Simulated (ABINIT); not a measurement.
**AlN: electron–phonon self-energy of the band edges in ABINIT**

Wanted: Fan–Migdal and Debye–Waller terms at the band edges of AlN, and their convergence with the wavevector mesh.

Main program and level: ABINIT 10.8.3; DFT LDA, scalar-relativistic, plane waves, PseudoDojo norm-conserving pseudopotentials.

## (1) The starting structure

Symmetry: Fm-3m, No. 225, cubic system. Conventional cell: a = 4.069 Å, b = 4.069 Å, c = 4.069 Å, α = 90.00°, β = 90.00°, γ = 90.00°. Nearest to Al lie 6 N at 2.03 Å. Nearest to N lie 6 Al at 2.03 Å. Farther neighbours and most contacts between anions are not listed.

Structure file:

```cif
data_structure
_symmetry_space_group_name_H-M 'Fm-3m'
_symmetry_Int_Tables_number 225
_cell_length_a 4.0690
_cell_length_b 4.0690
_cell_length_c 4.0690
_cell_angle_alpha 90.000
_cell_angle_beta 90.000
_cell_angle_gamma 90.000
_cell_volume 67.37
loop_
_atom_site_label
_atom_site_type_symbol
_atom_site_symmetry_multiplicity
_atom_site_Wyckoff_symbol
_atom_site_fract_x
_atom_site_fract_y
_atom_site_fract_z
_atom_site_occupancy
Al1 Al 4 b 0.00000 0.50000 0.00000 1
N1 N 4 a 0.00000 0.00000 0.00000 1
```

## (2) Relaxation

Band edges move by tens of meV for each per cent of volume, so cell and ions are relaxed before anything is read from the bands.

relax.abi

```
# relaxation
ionmov 2
optcell 2
ecutsm 0.5
dilatmx 1.08
ntime 40
tolmxf 2.0d-06
tolvrs 1.0d-14
prtwf 0
prtden 0
chksymtnons 0

# basis, mesh and filling
ecut 42.0
ngkpt 6 6 6
nshiftk 1
shiftk 0.0 0.0 0.0
istwfk *1
occopt 1
nband 4
nstep 100
diemac 9.0
prtebands 0
prtgsr 0

# cell and atoms
acell 5.437201167 5.437201167 5.437201167
rprim 
    -0.7071067812 0.0 0.7071067812
    0.0 0.7071067812 0.7071067812
    -0.7071067812 0.7071067812 0.0
ntypat 2
znucl 13 7
natom 2
typat 1 2
xred 
    0.5 0.5 0.5
    0.0 0.0 0.0
pp_dirpath "./pseudo"
pseudos "Al.upf, N.upf"
```

Launch:

```console
OMP_NUM_THREADS=1 mpirun -n 4 abinit relax.abi > relax.log
```

Numbers of over 12 decimals in the logs are rounded to 6 here.

Output:

```text
- input  file    -> relax.abi
- output file    -> relax.abo
- root for input  files -> relaxi
- root for output files -> relaxo

 Symmetries : space group Fm -3 m (#225); Bravais cF (face-center cubic)
================================================================================
 Values of the parameters that define the memory need of the present run
     intxc =       0    ionmov =       2      iscf =       7    lmnmax =       6
[...]
0.01389    0.11111    0.11111    0.05556
           xangst     -2.0018179876E+00  2.0018179876E+00  2.0018179876E+00
[...]
xcart     -3.7828877505E+00  3.7828877505E+00  3.7828877505E+00
                       0.0000000000E+00  0.0000000000E+00  0.0000000000E+00
             xred      5.0000000000E-01  5.0000000000E-01  5.0000000000E-01
                       0.0000000000E+00  0.0000000000E+00  0.0000000000E+00
            znucl       13.00000    7.00000

================================================================================
[key lines of the parts left out:]
pressure_GPa:  -7.0716E-07
Total energy (etotal) [Ha]= -1.28363834356131E+01
```

Elapsed: 6.9 s, on 4 MPI ranks of Arm Neoverse V1, shared host; peak memory 0.07 GiB; 27 s of CPU time.

Relaxation path:

```
step  energy less that of the first step (eV)  largest force (eV/Å)  volume (Å³)
   1                                   0.0000                0.0000        16.84
   2                                  -0.0299                0.0000        16.22
   3                                  -0.0316                0.0000        16.03
   4                                  -0.0316                0.0000        16.04
   5                                  -0.0316                0.0000        16.04
```

```
conventional cell, symmetrised  before  after  change
                         a (Å)   4.069  4.004  -1.6 %
                         b (Å)   4.069  4.004  -1.6 %
                         c (Å)   4.069  4.004  -1.6 %
              volume (Å³/atom)    8.42   8.02  -4.7 %
```

The relaxed structure:

```xyz
2
Lattice="-2.0018 0.0000 2.0018 0.0000 2.0018 2.0018 -2.0018 2.0018 0.0000" Properties=species:S:1:pos:R:3 pbc="T T T"
Al   -2.0018    2.0018    2.0018
N     0.0000    0.0000    0.0000
```

This step gave:

| Quantity | Value |
| --- | --- |
| free energy | -349.2958 eV |
| volume per atom | 8.022 Å³ |
| pressure | -7.07e-7 GPa |

The cell shrank by 4.7 % in volume.

## (3) Ground state

The ground state, with its potential written out for the Sternheimer part of the self-energy.

gs.abi

```
# ground state
tolvrs 1.0d-16
prtden 1
prtwf 1

# basis, mesh and filling
ecut 42.0
ngkpt 8 8 8
nshiftk 1
shiftk 0.0 0.0 0.0
istwfk *1
occopt 1
nband 4
nstep 100
diemac 9.0
prtebands 0
prtgsr 0

# cell and atoms
acell 5.349811162 5.349811162 5.349811162
rprim 
    -0.7071067812 0.0 0.7071067812
    0.0 0.7071067812 0.7071067812
    -0.7071067812 0.7071067812 0.0
ntypat 2
znucl 13 7
natom 2
typat 1 2
xred 
    0.5 0.5 0.5
    0.0 0.0 0.0
pp_dirpath "./pseudo"
pseudos "Al.upf, N.upf"

prtpot 1
```

Launch:

```console
OMP_NUM_THREADS=1 mpirun -n 4 abinit gs.abi > gs.log
```

Output:

```text
- input  file    -> gs.abi
- output file    -> gs.abo
- root for input  files -> gsi
- root for output files -> gso

 Symmetries : space group Fm -3 m (#225); Bravais cF (face-center cubic)
================================================================================
 Values of the parameters that define the memory need of the present run
     intxc =       0    ionmov =       0      iscf =       7    lmnmax =       6
     lnmax =       6     mgfft =      32  mpssoang =       3    mqgrid =    3001
[...]
0.04688    0.09375    0.04688    0.02344    0.01172
           xangst     -2.0018179878E+00  2.0018179878E+00  2.0018179878E+00
[...]
xcart     -3.7828877508E+00  3.7828877508E+00  3.7828877508E+00
                       0.0000000000E+00  0.0000000000E+00  0.0000000000E+00
             xred      5.0000000000E-01  5.0000000000E-01  5.0000000000E-01
                       0.0000000000E+00  0.0000000000E+00  0.0000000000E+00
            znucl       13.00000    7.00000

================================================================================
[key lines of the parts left out:]
pressure_GPa:  -1.1876E-02
```

Wall time 3.2 s (4 MPI ranks); peak memory 0.07 GiB.

This step gave:

| Item | Value |
| --- | --- |
| free energy | -349.3006 eV |
| pressure | -0.01188 GPa |

The run ends at a pressure of -0.01 GPa.

## (4) Phonons and first-order potentials

Phonons and first-order potentials on the 4×4×4 mesh, with the field response for the long-range dipole terms.

dfpt.abi

```
ndtset 9

# common to the responses
getwfk_filepath "gso_WFK"
nqpt 1
kptopt 3
rfphon 1
rfatpol 1 2
rfdir 1 1 1
tolvrs 1.0d-08
prtpot 1
prtwf 0
prepgkk 0

# d/dk
qpt1 0.0 0.0 0.0
kptopt1 2
rfphon1 0
rfelfd1 2
iscf1 -3
tolvrs1 0.0
tolwfr1 1.0d-18
prtwf1 1
prtpot1 0

# zone centre: displacements and field
qpt2 0.0 0.0 0.0
kptopt2 2
rfelfd2 3
getddk2 1

# the other wavevectors
qpt3 0.25 0.0 0.0
qpt4 0.5 0.0 0.0
qpt5 0.25 0.25 0.0
qpt6 0.5 0.25 0.0
qpt7 -0.25 0.25 0.0
qpt8 0.5 0.5 0.0
qpt9 -0.25 0.5 0.25
getwfq_filepath3 "gso_WFK"
getwfq_filepath4 "gso_WFK"
getwfq_filepath5 "gso_WFK"
getwfq_filepath6 "gso_WFK"
getwfq_filepath7 "gso_WFK"
getwfq_filepath8 "gso_WFK"
getwfq_filepath9 "gso_WFK"

# basis, mesh and filling
ecut 42.0
ngkpt 8 8 8
nshiftk 1
shiftk 0.0 0.0 0.0
istwfk *1
occopt 1
nband 4
nstep 100
diemac 9.0
prtebands 0
prtgsr 0

# cell and atoms
acell 5.349811162 5.349811162 5.349811162
rprim 
    -0.7071067812 0.0 0.7071067812
    0.0 0.7071067812 0.7071067812
    -0.7071067812 0.7071067812 0.0
ntypat 2
znucl 13 7
natom 2
typat 1 2
xred 
    0.5 0.5 0.5
    0.0 0.0 0.0
pp_dirpath "./pseudo"
pseudos "Al.upf, N.upf"
```

Launch:

```console
OMP_NUM_THREADS=1 mpirun -n 4 abinit dfpt.abi > dfpt.log
```

Output:

```text
- input  file    -> dfpt.abi
- output file    -> dfpt.abo
- root for input  files -> dfpti
- root for output files -> dfpto

 DATASET    1 : space group Fm -3 m (#225); Bravais cF (face-center cubic)
================================================================================
 Values of the parameters that define the memory need for DATASET  1 (RF).
     intxc =       0      iscf =      -3    lmnmax =       6     lnmax =       6
     mgfft =      32  mpssoang =       3    mqgrid =    3001     natom =       2
[...]
[...]
                       outvars : Printing only first  50 k-points.
           xangst     -2.0018179878E+00  2.0018179878E+00  2.0018179878E+00
[...]
xcart     -3.7828877508E+00  3.7828877508E+00  3.7828877508E+00
                       0.0000000000E+00  0.0000000000E+00  0.0000000000E+00
             xred      5.0000000000E-01  5.0000000000E-01  5.0000000000E-01
                       0.0000000000E+00  0.0000000000E+00  0.0000000000E+00
            znucl       13.00000    7.00000

================================================================================
```

Elapsed: 6.6 min, on 4 MPI ranks; peak memory 0.12 GiB.

ε∞:

```
4.99 0.00 0.00
0.00 4.99 0.00
0.00 0.00 4.99
```

The ε∞ is isotropic, 4.99.

## (5) Bands for the sum, k-mesh 4×4×4

The sum over wavevectors needs wavefunctions at k + q, with a few empty bands.

nscf4_14.abi

```
# bands on the mesh of the sum
iscf -2
getden_filepath "gso_DEN"
tolwfr 1.0d-16
nbdbuf 4
prtwf 1

# basis, mesh and filling
ecut 42.0
ngkpt 4 4 4
nshiftk 1
shiftk 0.0 0.0 0.0
istwfk *1
occopt 1
nband 18
nstep 100
diemac 9.0
prtebands 0
prtgsr 0

# cell and atoms
acell 5.349811162 5.349811162 5.349811162
rprim 
    -0.7071067812 0.0 0.7071067812
    0.0 0.7071067812 0.7071067812
    -0.7071067812 0.7071067812 0.0
ntypat 2
znucl 13 7
natom 2
typat 1 2
xred 
    0.5 0.5 0.5
    0.0 0.0 0.0
pp_dirpath "./pseudo"
pseudos "Al.upf, N.upf"
```

Launch:

```console
OMP_NUM_THREADS=1 mpirun -n 4 abinit nscf4_14.abi > nscf4_14.log
```

Output:

```text
- input  file    -> nscf4_14.abi
- output file    -> nscf4_14.abo
- root for input  files -> nscf4_14i
- root for output files -> nscf4_14o

 Symmetries : space group Fm -3 m (#225); Bravais cF (face-center cubic)
================================================================================
 Values of the parameters that define the memory need of the present run
     intxc =       0    ionmov =       0      iscf =      -2    lmnmax =       6
     lnmax =       6     mgfft =      32  mpssoang =       3    mqgrid =    3001
[...]
typat      1  2
              wtk        0.01563    0.12500    0.06250    0.09375    0.37500    0.18750
                         0.04688    0.09375
           xangst     -2.0018179878E+00  2.0018179878E+00  2.0018179878E+00
[...]
xcart     -3.7828877508E+00  3.7828877508E+00  3.7828877508E+00
                       0.0000000000E+00  0.0000000000E+00  0.0000000000E+00
             xred      5.0000000000E-01  5.0000000000E-01  5.0000000000E-01
                       0.0000000000E+00  0.0000000000E+00  0.0000000000E+00
            znucl       13.00000    7.00000

================================================================================
```

The job ended after 2.8 s (4 MPI ranks; peak memory 0.06 GiB).

This step gave:

```yaml
gap_on_the_mesh_of_this_run: 4.767 eV
```

## (6) The electron–phonon self-energy, k-mesh 4×4×4, fine mesh 4×4×4

The Fan–Migdal and Debye–Waller terms at the band edges. High empty bands enter by the Sternheimer equation, and the divergence of polar coupling at the zone centre is integrated analytically.

eph_q4.abi

```
# electron-phonon self-energy
optdriver 7
eph_task 4
getddb_filepath "merged_DDB"
getdvdb_filepath "merged_DVDB"
getwfk_filepath "nscf4_14o_WFK"
getpot_filepath "gso_POT"
ddb_ngqpt 4 4 4
eph_ngqpt_fine 4 4 4
eph_stern 1
eph_intmeth 1
zcut 0.01 eV
tmesh 0.0 100.0 9
gw_qprange 0
symsigma 1
eph_frohl_ntheta 12
nfreqsp 241
freqspmax 2.4 eV
prtphdos 0
mixprec 1
boxcutmin 1.1
tolwfr 1.0d-14

# basis, mesh and filling
ecut 42.0
ngkpt 4 4 4
nshiftk 1
shiftk 0.0 0.0 0.0
istwfk *1
occopt 1
nband 14
nstep 100
diemac 9.0
prtebands 0
prtgsr 0

# cell and atoms
acell 5.349811162 5.349811162 5.349811162
rprim 
    -0.7071067812 0.0 0.7071067812
    0.0 0.7071067812 0.7071067812
    -0.7071067812 0.7071067812 0.0
ntypat 2
znucl 13 7
natom 2
typat 1 2
xred 
    0.5 0.5 0.5
    0.0 0.0 0.0
pp_dirpath "./pseudo"
pseudos "Al.upf, N.upf"
```

mrgddb.in

```
merged_DDB
merged
8
dfpto_DS2_DDB
dfpto_DS3_DDB
dfpto_DS4_DDB
dfpto_DS5_DDB
dfpto_DS6_DDB
dfpto_DS7_DDB
dfpto_DS8_DDB
dfpto_DS9_DDB
```

mrgdv.in

```
merged_DVDB
merged
28
dfpto_DS2_POT1
dfpto_DS2_POT4
dfpto_DS3_POT1
dfpto_DS3_POT2
dfpto_DS3_POT4
dfpto_DS3_POT5
dfpto_DS4_POT1
dfpto_DS4_POT2
dfpto_DS4_POT4
dfpto_DS4_POT5
dfpto_DS5_POT1
dfpto_DS5_POT4
dfpto_DS6_POT1
dfpto_DS6_POT2
dfpto_DS6_POT3
dfpto_DS6_POT4
dfpto_DS6_POT5
dfpto_DS6_POT6
dfpto_DS7_POT1
dfpto_DS7_POT3
dfpto_DS7_POT4
dfpto_DS7_POT6
dfpto_DS8_POT1
dfpto_DS8_POT4
dfpto_DS9_POT1
dfpto_DS9_POT2
dfpto_DS9_POT4
dfpto_DS9_POT5
```

Launch:

```console
OMP_NUM_THREADS=1 mpirun -n 4 abinit eph_q4.abi > eph_q4.log
```

Output:

```text
- input  file    -> eph_q4.abi
- output file    -> eph_q4.abo
- root for input  files -> eph_q4i
- root for output files -> eph_q4o

 Symmetries : space group Fm -3 m (#225); Bravais cF (face-center cubic)
================================================================================
 Values of the parameters that define the memory need of the present run
     intxc =       0    ionmov =       0      iscf =       7    lmnmax =       6
     lnmax =       6     mgfft =      18  mpssoang =       3    mqgrid =    3001
[...]
tolwfr      1.00000000E-14
            tmesh      0.00000000E+00  1.00000000E+02  9.00000000E+00
            typat      1  2
           xangst     -2.0018179878E+00  2.0018179878E+00  2.0018179878E+00
[...]
xcart     -3.7828877508E+00  3.7828877508E+00  3.7828877508E+00
                       0.0000000000E+00  0.0000000000E+00  0.0000000000E+00
             xred      5.0000000000E-01  5.0000000000E-01  5.0000000000E-01
                       0.0000000000E+00  0.0000000000E+00  0.0000000000E+00
             zcut      3.67493222E-04 Hartree
            znucl       13.00000    7.00000

================================================================================
```

Wall time 4 s (4 MPI ranks); peak memory 0.08 GiB.

Bands 1 to 4 are filled. Self energy, by row:

```
T (K)   k1   k2  k3  band  E_KS (eV)  E_QP (eV)  E_QP - E_KS (eV)  Re Sigma(E_KS) (eV)  Im Sigma(E_KS) (eV)      Z  Fan-Migdal (eV)  Debye-Waller (eV)
    0    0    0   0     2      9.845      10.13             0.284                0.309               -0.001  0.918           -2.377              2.686
    0    0    0   0     3      9.845      10.13             0.284                0.309               -0.001  0.918           -2.377              2.686
    0    0    0   0     4      9.845      10.13             0.284                0.309               -0.001  0.918           -2.377              2.686
    0    0    0   0     5      16.05      15.64            -0.407               -0.458               -0.001  0.888           -0.784              0.326
  300    0    0   0     2      9.845      10.13             0.285                0.315               -0.001  0.903           -2.918              3.233
  300    0    0   0     3      9.845      10.13             0.285                0.315               -0.001  0.903           -2.918              3.233
  300    0    0   0     4      9.845      10.13             0.285                0.315               -0.001  0.903           -2.918              3.233
  300    0    0   0     5      16.05      15.63            -0.423               -0.492               -0.002  0.859           -0.895              0.403
  600    0    0   0     2      9.845      10.13             0.291                0.338               -0.002   0.86           -4.569              4.907
  600    0    0   0     3      9.845      10.13             0.291                0.338               -0.002   0.86           -4.569              4.907
  600    0    0   0     4      9.845      10.13             0.291                0.338               -0.002   0.86           -4.569              4.907
  600    0    0   0     5      16.05       15.6            -0.452               -0.611               -0.004   0.74           -1.233              0.622
    0  0.5  0.5   0     3       6.96      7.176             0.216                0.236               -0.001  0.915           -1.583               1.82
    0  0.5  0.5   0     4       6.96      7.176             0.216                0.236               -0.001  0.915           -1.583               1.82
    0  0.5  0.5   0     5      14.61      14.31            -0.304               -0.312                    0  0.976           -0.432               0.12
  300  0.5  0.5   0     3       6.96      7.171             0.211                0.234               -0.001  0.902            -1.96              2.193
  300  0.5  0.5   0     4       6.96      7.171             0.211                0.234               -0.001  0.902            -1.96              2.193
  300  0.5  0.5   0     5      14.61       14.3            -0.314               -0.323                    0  0.971           -0.495              0.171
  600  0.5  0.5   0     3       6.96      7.156             0.196                0.227               -0.002  0.863           -3.105              3.332
  600  0.5  0.5   0     4       6.96      7.156             0.196                0.227               -0.002  0.863           -3.105              3.332
  600  0.5  0.5   0     5      14.61      14.27            -0.342               -0.358                    0  0.956           -0.648              0.289
```

Non-adiabatic Allen-Heine-Cardona theory, fixed cell. Shift of the fundamental gap, on the mass shell against temperature:

```
temperature (K)  shift of the fundamental gap, on the mass shell (meV)
              0                                                   -621
            100                                                   -622
            200                                                   -627
            300                                                   -638
            400                                                   -655
            500                                                   -674
            600                                                   -696
            700                                                   -720
            800                                                   -743
```

[end of part 1 of 3]

[Launcher and loader lines and one remark on files are left out of these logs.]

[Logs are printed without paths, hosts, clocks, repeated set-up lines and the standing remarks that a program may print on its own settings, such as how far it seeks lower states.]

[Hosts, paths, dates, database ids (printed as entryN), source tags and the programs' standing remarks are cut or masked in the printed files.]
